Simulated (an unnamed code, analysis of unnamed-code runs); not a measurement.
## A hop of Lu in SrMg2Sb2 (P-3m1), charge −1

Aim: the barrier of one jump in SrMg2Sb2 (P-3m1) at charge −1: Lu_Mg exchanging with V_Mg. The model is a cell of 40 host atoms with 1 site emptied and Lu put on another atom's site; Lu is the atom that moves.

Method: plane-wave PAW DFT, PBEsol; nudged elastic band between two relaxed defect structures at fixed charge in a uniform background, in the unnamed code.

**1. Starting point**

The cell holds 39 atoms: 8 Sr, 14 Mg, 16 Sb and 1 Lu. Cell: a = 9.392 Å, b = 9.392 Å, c = 15.497 Å, α = 90.0°, β = 90.0°, γ = 120.0°. It derives from SrMg2Sb2 (space group P-3m1). Nearest the centre at fractional (0.250, 0.500, 0.750): Lu8 at 1.68 Å, Sb19 at 2.34 Å, Sb9 at 2.34 Å, Mg17 at 3.72 Å, Mg37 at 3.72 Å, Mg26 at 3.72 Å, Mg7 at 3.72 Å, Sb29 at 4.06 Å. The cell carries charge −1.

The cell's shortest repeat is 9.4 Å.

**2. Relaxation of the start point, charge −1**

A barrier is counted from a minimum, so both ends are relaxed first. Small random displacements break the symmetry of the ideal sites, so that the defect can distort if it gains by it. The charge of −1 is set by the electron count, and a uniform background keeps the cell neutral.

qm1.start/input.yaml

```yaml
crystal:
  lattice:
    - [9.39231078, 0.0, 0.0]
    - [-4.69615539, 8.13397974, 0.0]
    - [0.0, 0.0, 15.49729781]
  atoms:
    - { symbol: Sr, position: [0.0, 0.0, 0.0] }
    - { symbol: Mg, position: [0.33333333, 0.16666667, 0.18580912] }
    - { symbol: Mg, position: [0.16666667, 0.33333333, 0.31419088] }
    - { symbol: Sb, position: [0.16666667, 0.33333333, 0.12697103] }
    - { symbol: Sb, position: [0.33333333, 0.16666667, 0.37302897] }
    - { symbol: Sr, position: [0.0, 0.0, 0.5] }
    - { symbol: Mg, position: [0.33333333, 0.16666667, 0.68580912] }
    - { symbol: Lu, position: [0.16666667, 0.33333333, 0.81419088] }
    - { symbol: Sb, position: [0.16666667, 0.33333333, 0.62697103] }
    - { symbol: Sb, position: [0.33333333, 0.16666667, 0.87302897] }
    - { symbol: Sr, position: [0.0, 0.5, 0.0] }
    - { symbol: Mg, position: [0.33333333, 0.66666667, 0.18580912] }
    - { symbol: Mg, position: [0.16666667, 0.83333333, 0.31419088] }
    - { symbol: Sb, position: [0.16666667, 0.83333333, 0.12697103] }
    - { symbol: Sb, position: [0.33333333, 0.66666667, 0.37302897] }
    - { symbol: Sr, position: [0.0, 0.5, 0.5] }
    - { symbol: Mg, position: [0.16666667, 0.83333333, 0.81419088] }
    - { symbol: Sb, position: [0.16666667, 0.83333333, 0.62697103] }
    - { symbol: Sb, position: [0.33333333, 0.66666667, 0.87302897] }
    - { symbol: Sr, position: [0.5, 0.0, 0.0] }
    - { symbol: Mg, position: [0.83333333, 0.16666667, 0.18580912] }
    - { symbol: Mg, position: [0.66666667, 0.33333333, 0.31419088] }
    - { symbol: Sb, position: [0.66666667, 0.33333333, 0.12697103] }
    - { symbol: Sb, position: [0.83333333, 0.16666667, 0.37302897] }
    - { symbol: Sr, position: [0.5, 0.0, 0.5] }
    - { symbol: Mg, position: [0.83333333, 0.16666667, 0.68580912] }
    - { symbol: Mg, position: [0.66666667, 0.33333333, 0.81419088] }
    - { symbol: Sb, position: [0.66666667, 0.33333333, 0.62697103] }
    - { symbol: Sb, position: [0.83333333, 0.16666667, 0.87302897] }
    - { symbol: Sr, position: [0.5, 0.5, 0.0] }
    - { symbol: Mg, position: [0.83333333, 0.66666667, 0.18580912] }
    - { symbol: Mg, position: [0.66666667, 0.83333333, 0.31419088] }
    - { symbol: Sb, position: [0.66666667, 0.83333333, 0.12697103] }
    - { symbol: Sb, position: [0.83333333, 0.66666667, 0.37302897] }
    - { symbol: Sr, position: [0.5, 0.5, 0.5] }
    - { symbol: Mg, position: [0.83333333, 0.66666667, 0.68580912] }
    - { symbol: Mg, position: [0.66666667, 0.83333333, 0.81419088] }
    - { symbol: Sb, position: [0.66666667, 0.83333333, 0.62697103] }
    - { symbol: Sb, position: [0.83333333, 0.66666667, 0.87302897] }
total_charge: -1
basis:
  ecutwfc: 420
  xc_grid: 2
hamiltonian:
  xc: pbesol
kpoints:
  mp_grid: { grid: [1, 1, 1] }
scf:
  occupations: { method: fixed }
  max_iter: 150
output:
  forces: true
relax:
  f_tol: 0.015
  max_steps: 70
  random_displacement: { amplitude: 0.03, seed: 1728 }
```

Run with:

```sh
$ dft run input.yaml --threads 4 --pin off --max-ram 7536MiB --backend cpu --events-out ev --progress --plain --runs-dir out
```

Numbers of over 12 decimals in the logs are rounded to 6 here.

Output:

```text
[... repeated set-up lines and file paths are left out, and long positions are rounded to six places ...]
The last accepted step is kept in <dir> (removed where the run ends without a failure and the disk answers)
Engine: dft, x86_64-unknown-linux-gnu
Pseudopotentials: kind: paw
Pseudopotential: Sr, paw, valence charge 10, recommended cutoff 420 eV (normal), Sr.paw
Pseudopotential: Mg, paw, valence charge 10, recommended cutoff 420 eV (normal), Mg.paw
Pseudopotential: Sb, paw, valence charge 15, recommended cutoff 420 eV (normal), Sb.paw
Pseudopotential: Lu, paw, valence charge 25, recommended cutoff 420 eV (normal), Lu.paw
Functional definition: PBEsol
  exchange = pbesol_x
  correlation = pbesol_c
Crystal: 39 atoms, lattice volume = 1183.945 Å³
Basis set: ecut = 420 eV, 23175 PW (Γ), exchange–correlation on 128×128×216 points (8 copies of the dense FFT grid, shifted against one another)
Bands: 292, of which v1, the nominal top of the filled ones, is band 243 counted from 1 (242 counted from 0)
Symmetry: 1 space group operations
k-points: 1
Non-local potential: Sr, projectors of the file, l = 0: 3, l = 1: 2, l = 2: 2
Non-local potential: Mg, projectors of the file, l = 0: 3, l = 1: 2, l = 2: 1
Non-local potential: Sb, projectors of the file, l = 0: 2, l = 1: 2, l = 2: 2, l = 3: 2
Non-local potential: Lu, projectors of the file, l = 0: 3, l = 1: 2, l = 2: 2, l = 3: 3
PAW form: soft (Blöchl's): semilocal exchange-correlation on the pseudo side does not see the compensation charge
PAW frozen core: Sr, regenerated for the run's functional, and the local potential with it (the file was generated under x = pbe(κ = 0.804, μ = 0.219515), c = pbe(β = 0.066725))
PAW frozen core: Mg, regenerated for the run's functional, and the local potential with it (the file was generated under x = pbe(κ = 0.804, μ = 0.219515), c = pbe(β = 0.066725))
PAW frozen core: Sb, regenerated for the run's functional, and the local potential with it (the file was generated under x = pbe(κ = 0.804, μ = 0.219515), c = pbe(β = 0.066725))
PAW frozen core: Lu, regenerated for the run's functional, and the local potential with it (the file was generated under x = pbe(κ = 0.804, μ = 0.219515), c = pbe(β = 0.066725))
PAW one-centre angular grid: Sr, 110 points (default); XC on 64 Gauss nodes
PAW one-centre angular grid: Mg, 110 points (default); XC on 64 Gauss nodes
PAW one-centre angular grid: Sb, 590 points (default); XC on 64 Gauss nodes
PAW one-centre angular grid: Lu, 590 points (default); XC on 64 Gauss nodes
Initial density: superposition of atomic densities (neutral atoms scaled as one to the charged cell's electrons: chi_scale 0, normalization atom), corrected by the library's trained network
Initial wavefunctions: pseudopotential atomic-orbital guess
Functional: x = pbesol(κ = 0.804, μ = 0.123457), c = pbesol(β = 0.046)
SCF iter   1: F=—  HF=-171859.486814 eV  |F-HF|=—  |Δ(HF+E_count)|=         —  Δρ=7.54e-3  dr2=7.12e-1  ethr=1.77e-3  ⟨swp⟩=7.0  Hψ=1076  notcnv=0  defer=46
preconditioner: auto → Resta (q_TF=auto, 2.352 Å⁻¹)  ε∞=4.7  [insulator: Δε(μ)=0.276 eV  Ē_g=6.652 eV  n_scr=250 (ndim 8)  ℏωp=12.9 eV  f_vac=0.029  ε∞_Penn≈4.7]
SCF iter   2: F=—  HF=-171859.284598 eV  |F-HF|=—  |Δ(HF+E_count)|=   2.02e-1  Δρ=3.16e-3  dr2=1.70e-1  ethr=1.46e-4  ⟨swp⟩=4.0  Hψ=569  notcnv=0  defer=46
SCF iter   3: F=—  HF=-171859.260253 eV  |F-HF|=—  |Δ(HF+E_count)|=   2.43e-2  Δρ=1.87e-3  dr2=4.97e-2  ethr=3.51e-5  ⟨swp⟩=4.0  Hψ=611  notcnv=0  defer=47
SCF iter   4: F=—  HF=-171859.225917 eV  |F-HF|=—  |Δ(HF+E_count)|=   3.43e-2  Δρ=7.33e-4  dr2=1.05e-2  ethr=1.02e-5  ⟨swp⟩=4.0  Hψ=802  notcnv=0  defer=47
SCF iter   5: F=—  HF=-171859.225231 eV  |F-HF|=—  |Δ(HF+E_count)|=   6.86e-4  Δρ=2.38e-4  dr2=1.26e-3  ethr=2.16e-6  ⟨swp⟩=2.0  Hψ=555  notcnv=0  defer=47
SCF iter   6: F=—  HF=-171859.226599 eV  |F-HF|=—  |Δ(HF+E_count)|=   1.37e-3  Δρ=7.72e-5  dr2=1.81e-4  ethr=2.59e-7  ⟨swp⟩=2.0  Hψ=309  notcnv=0  defer=47
SCF iter   7: F=—  HF=-171859.226629 eV  |F-HF|=—  |Δ(HF+E_count)|=   3.01e-5  Δρ=2.90e-5  dr2=2.90e-5  ethr=3.72e-8  ⟨swp⟩=2.0  Hψ=488  notcnv=0  defer=47
SCF iter   8: F=—  HF=-171859.226637 eV  |F-HF|=—  |Δ(HF+E_count)|=   7.84e-6  Δρ=1.29e-5  dr2=1.43e-5  ethr=1.16e-9  ⟨swp⟩=8.0  Hψ=1363  notcnv=0
SCF iter   9: F=-171859.226635 eV  HF=-171859.226637 eV  |F-HF|=1.46e-6  |Δ(HF+E_count)|=   4.61e-7  Δρ=4.94e-6  dr2=1.96e-6  ethr=1.16e-9  ⟨swp⟩=5.0  Hψ=1155  notcnv=0
SCF 1 converged in 9 iterations: F = -171859.226635 eV  dr2 = 1.96e-6
  greatest PAW one-centre occupation: 1.000 electrons in one spin orbital (limit 2), on the Mg atom at site 6 (counted from 0), in its partial waves of l = 0
relax step   1: F+E_penalty+E_count = -171859.22663540 eV  Δ(F+E_penalty+E_count) = +0.000e0 eV  max|allowed force component| = 6.093e-1 eV/Å  Δτ_max = 0.0000 Å  (9 SCF iters, dr2 threshold 5.63e-6 eV, accepted)
[... the SCF cycles and remarks between the steps are left out from here to the last step ...]
relax step   2: F+E_penalty+E_count = -171859.68724054 eV  Δ(F+E_penalty+E_count) = -4.606e-1 eV  max|allowed force component| = 6.467e-1 eV/Å  Δτ_max = 0.1909 Å  (7 SCF iters, dr2 threshold 2.32e-5 eV, accepted)
relax step   3: F+E_penalty+E_count = -171859.79878692 eV  Δ(F+E_penalty+E_count) = -1.115e-1 eV  max|allowed force component| = 1.560e-1 eV/Å  Δτ_max = 0.0948 Å  (6 SCF iters, dr2 threshold 2.61e-5 eV, accepted)
relax step   4: F+E_penalty+E_count = -171859.82826436 eV  Δ(F+E_penalty+E_count) = -2.948e-2 eV  max|allowed force component| = 5.201e-2 eV/Å  Δτ_max = 0.1140 Å  (7 SCF iters, dr2 threshold 1.52e-6 eV, accepted)
relax step   5: F+E_penalty+E_count = -171859.83546947 eV  Δ(F+E_penalty+E_count) = -7.205e-3 eV  max|allowed force component| = 4.214e-2 eV/Å  Δτ_max = 0.0520 Å  (8 SCF iters, accepted)
SCF iter   1: F=—  HF=-171859.838742 eV  |F-HF|=—  |Δ(HF+E_count)|=         —  Δρ=9.24e-4  dr2=9.42e-3  ethr=2.20e-5  ⟨swp⟩=8.0  Hψ=546  notcnv=0  defer=47
SCF iter   2: F=—  HF=-171859.836933 eV  |F-HF|=—  |Δ(HF+E_count)|=   1.81e-3  Δρ=4.51e-4  dr2=2.14e-3  ethr=1.94e-6  ⟨swp⟩=3.0  Hψ=557  notcnv=0  defer=47
SCF iter   3: F=—  HF=-171859.836597 eV  |F-HF|=—  |Δ(HF+E_count)|=   3.37e-4  Δρ=1.28e-4  dr2=2.22e-4  ethr=4.41e-7  ⟨swp⟩=3.0  Hψ=481  notcnv=0  defer=47
SCF iter   4: F=—  HF=-171859.836548 eV  |F-HF|=—  |Δ(HF+E_count)|=   4.89e-5  Δρ=5.03e-5  dr2=5.64e-5  ethr=4.56e-8  ⟨swp⟩=3.0  Hψ=659  notcnv=0  defer=47
SCF iter   5: F=—  HF=-171859.837788 eV  |F-HF|=—  |Δ(HF+E_count)|=   1.24e-3  Δρ=2.26e-5  dr2=5.71e-6  ethr=1.16e-8  ⟨swp⟩=3.0  Hψ=486  notcnv=0  defer=44
SCF iter   6: F=—  HF=-171859.837786 eV  |F-HF|=—  |Δ(HF+E_count)|=   2.52e-6  Δρ=1.00e-5  dr2=1.33e-6  ethr=1.17e-9  ⟨swp⟩=3.0  Hψ=672  notcnv=0  defer=44
SCF iter   7: F=—  HF=-171859.837786 eV  |F-HF|=—  |Δ(HF+E_count)|=   3.90e-7  Δρ=2.98e-6  dr2=1.80e-7  ethr=2.74e-10  ⟨swp⟩=2.0  Hψ=478  notcnv=0  defer=44
SCF iter   8: F=-171859.837786 eV  HF=-171859.837786 eV  |F-HF|=1.12e-8  |Δ(HF+E_count)|=   6.21e-8  Δρ=1.21e-6  dr2=2.88e-8  ethr=2.06e-11  ⟨swp⟩=6.0  Hψ=1158  notcnv=0
SCF 6 converged in 8 iterations: F = -171859.837786 eV  dr2 = 2.88e-8
relax step   6: F+E_penalty+E_count = -171859.83778606 eV  Δ(F+E_penalty+E_count) = -2.317e-3 eV  max|allowed force component| = 1.395e-2 eV/Å  Δτ_max = 0.0293 Å  (8 SCF iters, accepted)
SCF converged after 8 iterations
Free energy (F): -171859.837786 eV
Harris-Foulkes:  -171859.837786 eV  (|F-HF|=1.12e-8)
Internal energy: -171859.837786 eV  (E = F + TS)
E sigma→0 (E₀):  -171859.837786 eV
Fermi energy:    7.243796 eV
--- Per-component energies (eV) ---
  E_band       = -8832.908492
  E_kinetic    = 6813.790254
  E_local      = -67009.776414  (includes V_loc(G=0)·N_el)
  E_nonlocal   = 9402.000023
  E_hartree    = 26968.079921
  E_xc         = -4208.197996
  E_vxc        = -3640.798501  (∫ρ·V_xc dr)
  E_paw        = -104380.457164  (= ΣΔE_a)
  E_vpaw       = -8334.288355  (= ΣTr[D̂ρ^β])
  E_aug_tail   = -0.000036  (compensation charges beyond the density's cutoff)
  E_ewald      = -39453.677105
  E_core_change = 8.400731  (= ΣΔE_core)
  E_smearing   = -0.000000  (= −TS)
  E_closure    = -0.000000  (closes the sum)
  E_deformation_potential = -13.056770  (in the stress; not in F)
  Σ components = -171859.837786   (vs F -171859.837786, Δ=0.00e0)
--- Forces (eV/Å), atoms counted from 1 ---
  atom   1  Sr    -0.00352116     0.00050320     0.00773282
  atom   2  Mg    -0.00966198    -0.00107338     0.01015382
  atom   3  Mg     0.00372666    -0.00182038    -0.01202685
  atom   4  Sb    -0.00108514    -0.01390414     0.00547043
  atom   5  Sb    -0.00214079     0.00182762    -0.00665548
  atom   6  Sr     0.00000971    -0.00304176     0.00990608
  atom   7  Mg    -0.00235475    -0.00005547     0.00528872
  atom   8  Lu     0.00151430    -0.00162979     0.00035576
  atom   9  Sb     0.00137707     0.00413108    -0.00401343
  atom  10  Sb     0.00525602    -0.00002985    -0.00812952
  atom  11  Sr     0.00316447    -0.00104913     0.00105776
  atom  12  Mg    -0.00249985    -0.00608826     0.00149969
  atom  13  Mg    -0.00503607     0.00490941    -0.00639300
  atom  14  Sb    -0.00831093     0.00433657    -0.00245912
  atom  15  Sb    -0.00041628    -0.00889363    -0.00503071
  atom  16  Sr     0.00476329     0.00215598    -0.00468618
  atom  17  Mg    -0.00104406    -0.00097409     0.00142808
  atom  18  Sb     0.00158819     0.00256768     0.00244672
  atom  19  Sb     0.00126909     0.01395133    -0.00344468
  atom  20  Sr     0.00006136    -0.01389451     0.00671310
  atom  21  Mg     0.00664203    -0.00103060     0.00618202
  atom  22  Mg    -0.00174409     0.00072379    -0.00246665
  atom  23  Sb     0.00113368     0.00966436     0.01008593
  atom  24  Sb     0.00536488     0.00239958    -0.00504383
  atom  25  Sr    -0.00013778     0.00067951    -0.00483053
  atom  26  Mg     0.00156880    -0.00243749     0.00728454
  atom  27  Mg     0.00088399     0.00101587    -0.01126898
  atom  28  Sb    -0.00075954     0.00932369     0.01348670
  atom  29  Sb    -0.00242105    -0.00193336    -0.00692557
  atom  30  Sr    -0.00614427    -0.00174149    -0.00013374
  atom  31  Mg     0.00034377     0.00268613     0.00369641
  atom  32  Mg     0.00703789     0.00316803    -0.00477895
  atom  33  Sb     0.00792673     0.00550210    -0.00024191
  atom  34  Sb     0.00310108     0.00122435    -0.00821638
  atom  35  Sr    -0.00705789     0.00100563    -0.00454930
  atom  36  Mg    -0.00291242    -0.00743441     0.00837273
  atom  37  Mg     0.00087486    -0.00158739     0.00035113
  atom  38  Sb     0.00061187     0.00222177     0.00039471
  atom  39  Sb    -0.00097361    -0.00543865    -0.00057769
  max |Σ_I F_I| component: 6.01e-5 eV/Å
--- Relaxed structure (6 steps of the walk, 6 accepted, 0 SCFs on fresh bases) ---
  F+E_penalty+E_count = -171859.83778606 eV   max|allowed force component| = 1.395e-2 eV/Å
  atoms:
    - { symbol: Sr, position: [-0.001339, -0.002704, -0.000936] }
    - { symbol: Mg, position: [0.332221, 0.168321, 0.191666] }
    - { symbol: Mg, position: [0.164848, 0.330535, 0.314989] }
    - { symbol: Sb, position: [0.164398, 0.329035, 0.127058] }
    - { symbol: Sb, position: [0.334730, 0.167152, 0.375480] }
    - { symbol: Sr, position: [-0.000995, -0.000978, 0.503509] }
    - { symbol: Mg, position: [0.323312, 0.160035, 0.678663] }
    - { symbol: Lu, position: [0.178732, 0.358178, 0.809886] }
    - { symbol: Sb, position: [0.167333, 0.335454, 0.624476] }
    - { symbol: Sb, position: [0.328971, 0.168780, 0.863624] }
    - { symbol: Sr, position: [-0.008793, 0.501253, 0.003238] }
    - { symbol: Mg, position: [0.332767, 0.665750, 0.182593] }
    - { symbol: Mg, position: [0.168490, 0.836434, 0.314489] }
    - { symbol: Sb, position: [0.169034, 0.838435, 0.124669] }
    - { symbol: Sb, position: [0.332847, 0.666316, 0.367097] }
    - { symbol: Sr, position: [0.008382, 0.505299, 0.505411] }
    - { symbol: Mg, position: [0.172992, 0.817625, 0.806111] }
    - { symbol: Sb, position: [0.162717, 0.833178, 0.624013] }
    - { symbol: Sb, position: [0.335974, 0.672442, 0.899641] }
    - { symbol: Sr, position: [0.505826, 0.012271, 0.005979] }
    - { symbol: Mg, position: [0.835748, 0.168371, 0.191566] }
    - { symbol: Mg, position: [0.666354, 0.333553, 0.320095] }
    - { symbol: Sb, position: [0.667474, 0.335466, 0.134380] }
    - { symbol: Sb, position: [0.831538, 0.167159, 0.375304] }
    - { symbol: Sr, position: [0.492837, -0.013824, 0.509680] }
    - { symbol: Mg, position: [0.836062, 0.160090, 0.678751] }
    - { symbol: Mg, position: [0.666831, 0.334350, 0.806695] }
    - { symbol: Sb, position: [0.665058, 0.330687, 0.622495] }
    - { symbol: Sb, position: [0.839182, 0.168936, 0.863755] }
    - { symbol: Sr, position: [0.509756, 0.501245, 0.003167] }
    - { symbol: Mg, position: [0.835807, 0.672195, 0.189672] }
    - { symbol: Mg, position: [0.667156, 0.836530, 0.314276] }
    - { symbol: Sb, position: [0.669050, 0.838505, 0.124392] }
    - { symbol: Sb, position: [0.834153, 0.669397, 0.373707] }
    - { symbol: Sr, position: [0.496364, 0.505441, 0.505464] }
    - { symbol: Mg, position: [0.837497, 0.675470, 0.682378] }
    - { symbol: Mg, position: [0.644412, 0.817816, 0.806362] }
    - { symbol: Sb, position: [0.669640, 0.833108, 0.624333] }
    - { symbol: Sb, position: [0.830751, 0.661731, 0.871111] }
```

It took 43 s on 4 threads of Intel Xeon Platinum 8175M at 2.50GHz (Skylake/Cascade Lake), shared host; peak memory 1.5 GiB; 2.6 min of CPU time.

Relaxation path:

| step | energy less that of the first step (eV) | largest force component (eV/Å) |
| --- | --- | --- |
| 1 | 0.0000 | 0.6093 |
| 2 | -0.4606 | 0.6467 |
| 3 | -0.5722 | 0.1560 |
| 4 | -0.6016 | 0.0520 |
| 5 | -0.6088 | 0.0421 |
| 6 | -0.6112 | 0.0140 |

The atoms that moved most (Å, from the sites as typed, ahead of the random displacement, the mean shift of all atoms taken out):

| atom | dx | dy | dz | length |
| --- | --- | --- | --- | --- |
| Sb19 | 0.000 | 0.042 | 0.410 | 0.413 |
| Mg17 | 0.136 | -0.133 | -0.127 | 0.229 |
| Mg37 | -0.133 | -0.132 | -0.123 | 0.224 |
| Lu8 | -0.001 | 0.197 | -0.069 | 0.208 |
| Sr25 | 0.000 | -0.118 | 0.148 | 0.189 |
| Sb10 | -0.048 | 0.012 | -0.148 | 0.156 |
| Sb29 | 0.047 | 0.013 | -0.146 | 0.154 |
| Mg7 | -0.060 | -0.059 | -0.113 | 0.141 |

The relaxed structure:

```xyz
39
Lattice="9.3923 0.0000 0.0000 -4.6962 8.1340 0.0000 0.0000 0.0000 15.4973" Properties=species:S:1:pos:R:3 pbc="T T T"
Sr    0.0001   -0.0220   -0.0145
Mg    2.3299    1.3691    2.9703
Mg   -0.0039    2.6886    4.8815
Sb   -0.0011    2.6764    1.9691
Sb    2.3589    1.3596    5.8189
Sr   -0.0048   -0.0080    7.8030
Mg    2.2851    1.3017   10.5174
Lu   -0.0034    2.9134   12.5510
Sb   -0.0037    2.7286    9.6777
Sb    2.2972    1.3729   13.3838
Sr   -2.4365    4.0772    0.0502
Mg   -0.0010    5.4152    2.8297
Mg   -2.3455    6.8035    4.8737
Sb   -2.3498    6.8198    1.9320
Sb   -0.0029    5.4198    5.6890
Sr   -2.2942    4.1101    7.8325
Mg   -2.2149    6.6505   12.4925
Sb   -2.3844    6.7771    9.6705
Sb   -0.0023    5.4696   13.9420
Sr    4.6933    0.0998    0.0927
Mg    7.0589    1.3695    2.9688
Mg    4.6922    2.7131    4.9606
Sb    4.6937    2.7287    2.0825
Sb    7.0251    1.3597    5.8162
Sr    4.6938   -0.1124    7.8987
Mg    7.1007    1.3022   10.5188
Mg    4.6929    2.7196   12.5016
Sb    4.6935    2.6898    9.6470
Sb    7.0885    1.3741   13.3859
Sr    2.4339    4.0771    0.0491
Mg    4.6934    5.4676    2.9394
Mg    2.3377    6.8043    4.8704
Sb    2.3462    6.8204    1.9277
Sb    4.6910    5.4449    5.7914
Sr    2.2884    4.1112    7.8333
Mg    4.6939    5.4943   10.5750
Mg    2.2119    6.6521   12.4964
Sb    2.3771    6.7765    9.6755
Sb    4.6951    5.3825   13.4999
```

Neighbours of Lu8 at the end:

| atom | distance (Å) |
| --- | --- |
| Sb9 | 2.879 |
| Sb29 | 2.891 |
| Sb10 | 2.891 |
| Sb19 | 2.910 |
| Mg26 | 3.459 |
| Mg7 | 3.460 |
| Sr11 | 4.032 |
| Sr30 | 4.033 |

This step gave:

| Property | Result |
| --- | --- |
| free energy | -171859.8378 eV |
| r.m.s. move of the farther half of the atoms | 0.07014 Å |
| largest move from the ideal geometry of this structure, a common shift of the far atoms taken out | 0.3848 Å |

The relaxation gained 0.611 eV and ended with a largest force component of 0.014 eV/Å.

(Part 1 of 3 ends here.)

[Logs are printed without paths, hosts, clocks, repeated set-up lines and the standing remarks that a program may print on its own settings, such as how far it seeks lower states.]

[Hosts, paths, dates, database ids (printed as entryN), source tags and the programs' standing remarks are cut or masked in the printed files.]
